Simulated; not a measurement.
# What TiPd (Pm-3m) distorts into, part 3 of 3

Which phase does TiPd (Pm-3m) fall into along its unstable mode, and how much energy does it gain?

DFT PBEsol, scalar-relativistic, plane waves, PAW; PAW set soft_1.

So far. Step 5 (Energy along the mode, all amplitudes (two of the runs …): The lowest of the steps tried is at 0.14 Å, 9.62 meV/atom below the parent; the bottom of the well need not coincide with a step. Step 7 (The new phase in its own primitive cell): The largest force component left is 0.14 meV/Å and the pressure is -0.001 GPa, within the tolerances set. The cell now holds 15.08 Å³/atom. The relaxed cell has a, b, c = 4.535, 2.751, 4.837 Å (conventional setting).

## Step 8: Modes of the new phase, k-mesh 10×16×10

A relaxed structure may still be a saddle point, so its zone-centre modes are computed. No field response is asked, since the mesh shows no gap.

input.yaml reads:

```yaml
crystal:
  lattice:
    - [4.5346798699, 0.0, 0.0]
    - [0.0, 2.7510165571, 0.0]
    - [0.0, 0.0, 4.8368142315]
  atoms:
    - { symbol: Ti, position: [0.75, 0.5, 0.2012409877] }
    - { symbol: Ti, position: [0.25, 0.5, 0.7987590123] }
    - { symbol: Pd, position: [0.25, 0.0, 0.3133897793] }
    - { symbol: Pd, position: [0.75, 0.0, 0.6866102207] }
kpoints:
  mp_grid: { grid: [10, 16, 10] }
hamiltonian:
  xc: pbesol
  pseudopotentials: { kind: paw, paw: { folder: soft_1 }, xc_functional: pbe }
scf:
  occupations: { method: methfessel_paxton, width: 0.2 }
output:
  eigenvalues: true
phonons:
  method: dfpt
```

On the command line:

```console
$ dft run input.yaml --threads 4 --pin off --max-ram 10240MiB --backend cpu --events-out ev --progress --plain --runs-dir out
```

Numbers of over 12 decimals in the logs are rounded to 6 here.

Log:

```text
zone centre: on kpoints.mp_grid the ground state, and the responses unless they are solved on pairs of k-points, stand on 324 of the mesh's 1600 k-points, reduced under 4 symmetry operations, with k and −k counted as one. Each operation leaves every solved displacement unchanged or reverses it
[...]
Crystal: 4 atoms, lattice volume = 60.339 Å³
Basis set: ecut = 420 eV, 1179 PW (Γ), exchange–correlation on 64×40×72 points (8 copies of the dense FFT grid, shifted against one another)
Bands: 36, of which v1, the nominal top of the filled ones, is band 30 counted from 1 (29 counted from 0)
Symmetry: 8 space group operations
k-points: 324 of 1600 (irreducible under 4 space group operations, time reversal used)
[...]
SCF iter   1: F=—  HF=-18798.927146 eV  |F-HF|=—  |Δ(HF+E_count)|=         —  Δρ=7.10e-1  dr2=5.57e2  ethr=3.10e-3  ⟨swp⟩=3.9  Hψ=34692  notcnv=0
[...]
SCF iter  13: F=-18763.499036 eV  HF=-18763.499036 eV  |F-HF|=3.64e-12  |Δ(HF+E_count)|=  3.64e-12  S|Δr|=    0.00e0  Δρ=6.08e-8  dr2=2.97e-12  ethr=1.00e-12  ⟨swp⟩=6.3  Hψ=48333  notcnv=0
[...]
SCF 1 converged in 13 iterations: F = -18763.499036 eV  dr2 = 2.97e-12
[...]
DFPT response loops at Γ: preconditioner auto → Kerker (q_TF=auto, 2.726 Å⁻¹) (partly filled bands, converged f_vac=0.000); β = 1.00, the filter's whole step (`scf.mixing.beta` (0.50) is not read by the response loops under this deck's `scf.mixing.preconditioner`; to damp them name `kerker` or `kerker_dos`, under which they read `scf.mixing.beta`, and type it under 1.00, their step now; both keys bind the ground state too); Broyden in place of MSR1
SCF converged after 13 iterations
[...]
Free energy (F): -18763.499036 eV
[...]
Internal energy: -18763.502393 eV  (E = F + TS)
E sigma→0 (E₀):  -18763.499876 eV
Entropy (-TS):   0.003357 eV (0.839 meV/atom)
Fermi energy:    17.803595 eV
[...]
--- Band table (eV; the first three rows and the last of 324) ---
  k-point 0: bands = [... 26 lower, 15.4056, 15.9490, 17.0858, 17.5367, 17.7245, 18.0852, 18.2957, 19.7518, ... 2 higher]
  k-point 1: bands = [... 26 lower, 15.4010, 15.8327, 17.0336, 17.5081, 17.7057, 18.0174, 18.2615, 19.9863, ... 2 higher]
  k-point 2: bands = [... 26 lower, 15.4352, 15.5205, 16.9288, 17.4475, 17.6481, 17.9006, 18.1939, 19.8915, ... 2 higher]
  k-point 323: bands = [... 26 lower, 17.8514, 17.8514, 18.7220, 18.7220, 18.9221, 18.9221, 19.1485, 19.1485, ... 2 higher]
--- Phonons (Γ-DFPT): 6 representative perturbations + reference, on 324 of 1600 k-points (Σ response iterations 21) ---
  k mesh reduced under 4 symmetry operations, with k and −k counted as one. Each operation leaves every solved displacement unchanged or reverses it
  ASR residual: 1.235e-5 → 0.000e0 eV/Å²; symmetrization residual: 3.436e-6 eV/Å²
  ASR residual per site (eV/Å²): 1.11e-5 1.11e-5 1.23e-5 1.23e-5
  Γ frequencies (cm⁻¹): 0.00 0.00 0.00 77.15 87.01 104.69 135.11 159.56 184.45 193.11 230.74 248.52
  non-analytic LO–TO correction: not included (Born effective charges unavailable; polar crystals: no LO–TO splitting at Γ)
```

Wall time 2.7 min (4 threads of Arm Neoverse V1, shared host); peak memory 2.4 GiB; 10 min of CPU time.

Numbers from this step:

```yaml
sum_rule_residual_before_enforcement: 1.23e-5 eV/Å²
point_group: mmm
highest_optical_mode_at_the_zone_centre_no_lo_to_term: 248.5 cm⁻¹
lowest_optical_zone_centre_mode: 77.15 cm⁻¹
```

Patterns of degenerate modes are one choice out of their space. The modes at Γ (shares of kinetic energy by element, %):

| mode | frequency (cm⁻¹) | symmetry | Ti % | Pd % |
| --- | --- | --- | --- | --- |
| 1 | 0.0 | acoustic | 31 | 69 |
| 2 | 0.0 | acoustic | 31 | 69 |
| 3 | 0.0 | acoustic | 31 | 69 |
| 4 | 77.2 | B3g | 60 | 40 |
| 5 | 87.0 | B2g | 25 | 75 |
| 6 | 104.7 | B3g | 40 | 60 |
| 7 | 135.1 | Ag | 14 | 86 |
| 8 | 159.6 | B2u | 69 | 31 |
| 9 | 184.4 | B1u | 69 | 31 |
| 10 | 193.1 | B3u | 69 | 31 |
| 11 | 230.7 | Ag | 86 | 14 |
| 12 | 248.5 | B2g | 75 | 25 |

Displacements in mode 4 (77.2 cm⁻¹), the largest set to 1:
```
Ti1  0.00 -1.00  0.00
Ti2  0.00  1.00  0.00
Pd3  0.00 -0.55  0.00
Pd4  0.00  0.55  0.00
```

Displacements in mode 5 (87.0 cm⁻¹), the largest set to 1:
```
Ti1 -0.87  0.00  0.00
Ti2  0.87  0.00  0.00
Pd3 -1.00  0.00  0.00
Pd4  1.00  0.00  0.00
```

Before it was imposed, the acoustic sum rule was missed by 1.2e-5 eV/Å². Small misses are needed for a sound result but don't prove that mesh and cutoff are converged. The lowest optical mode is real, 77.2 cm⁻¹.

## Step 9: The phases reached

The phases reached along the modes that were followed are set side by side.

Energies are those of the first relaxation, on the mesh of the frozen mode; space group, volume and gap are those of the last relaxation. Phases, by row:

| mode frozen in | space group | energy from parent (meV/atom) | volume (Å³/atom) | gap on mesh (eV) | lowest zone-centre optical mode (cm⁻¹) | largest shift (Å) |
| --- | --- | --- | --- | --- | --- | --- |
| parent | Pm-3m | 0 | 15.36 | 0 | – | – |
| q = (0.25, 0.25, 0.25), 87i cm⁻¹ | R-3m | -14.01 | 15.36 | 0 | -3.8 | 0.228 |
| q = (0, -0.5, -0.5), 85i cm⁻¹ | Pmma | -91.18 | 15.08 | 0 | 77.1 | 0.306 |
| q = (0, -0.5, -0.5), 85i cm⁻¹ | Cmmm | -78.65 | 15.1 | 0 | 39.1 | 0.265 |
| q = (0, -0.5, -0.5), 85i cm⁻¹ | Pmma | -91.18 | 15.08 | 0 | 77.2 | 0.306 |

## Step 10: Summary of results

```json
{
  "unstable mode of the parent": "q = (0, -0.5, -0.5), 85i cm⁻¹",
  "depth at the lowest point sampled": "9.62 meV/atom",
  "largest atomic shift at that point": "0.14 Å",
  "space group reached (within 0.01 Å)": "Pmma",
  "energy gained over the parent (first relaxation, on the mesh of the frozen mode)": "91.2 meV/atom",
  "volume per atom, phase reached": "15.1 Å³",
  "lowest optical zone-centre mode, phase reached": "77.2 cm⁻¹",
  "highest optical mode at the zone centre (no LO-TO term), phase reached": "249 cm⁻¹"
}
```

**Reading.** Along this mode the structure falls into Pmma, 91.2 meV/atom below the parent. At the parent's cell the well is 9.624 meV/atom deep on the steps tried, with its lowest point at a shift of 0.14 Å. Relaxing atoms and cell changes the gain by +81.56 meV/atom against the lowest step (energies at zero smearing). Most of the total comes from this relaxation. The new phase has no imaginary mode at the zone centre of its cell; other wavevectors were not checked. Of the 4 patterns followed to their end from this parent, this one reaches the lowest energy. Each path keeps the symmetry of its pattern, so a lower phase may lie along a pattern not tried. With no gap, or one that is small against the smearing, the frequencies hang on the k mesh and the smearing, most of all near Kohn anomalies. The PAW files were made for PBE and serve the other functionals too. A phonon run warned that its eigensolver left some bands unconverged in a pass.

[Logs are printed without paths, hosts, clocks, repeated set-up lines and the standing remarks that a program may print on its own settings, such as how far it seeks lower states.]

[Hosts, paths, dates, database ids (printed as entryN), source tags and the programs' standing remarks are cut or masked in the printed files.]
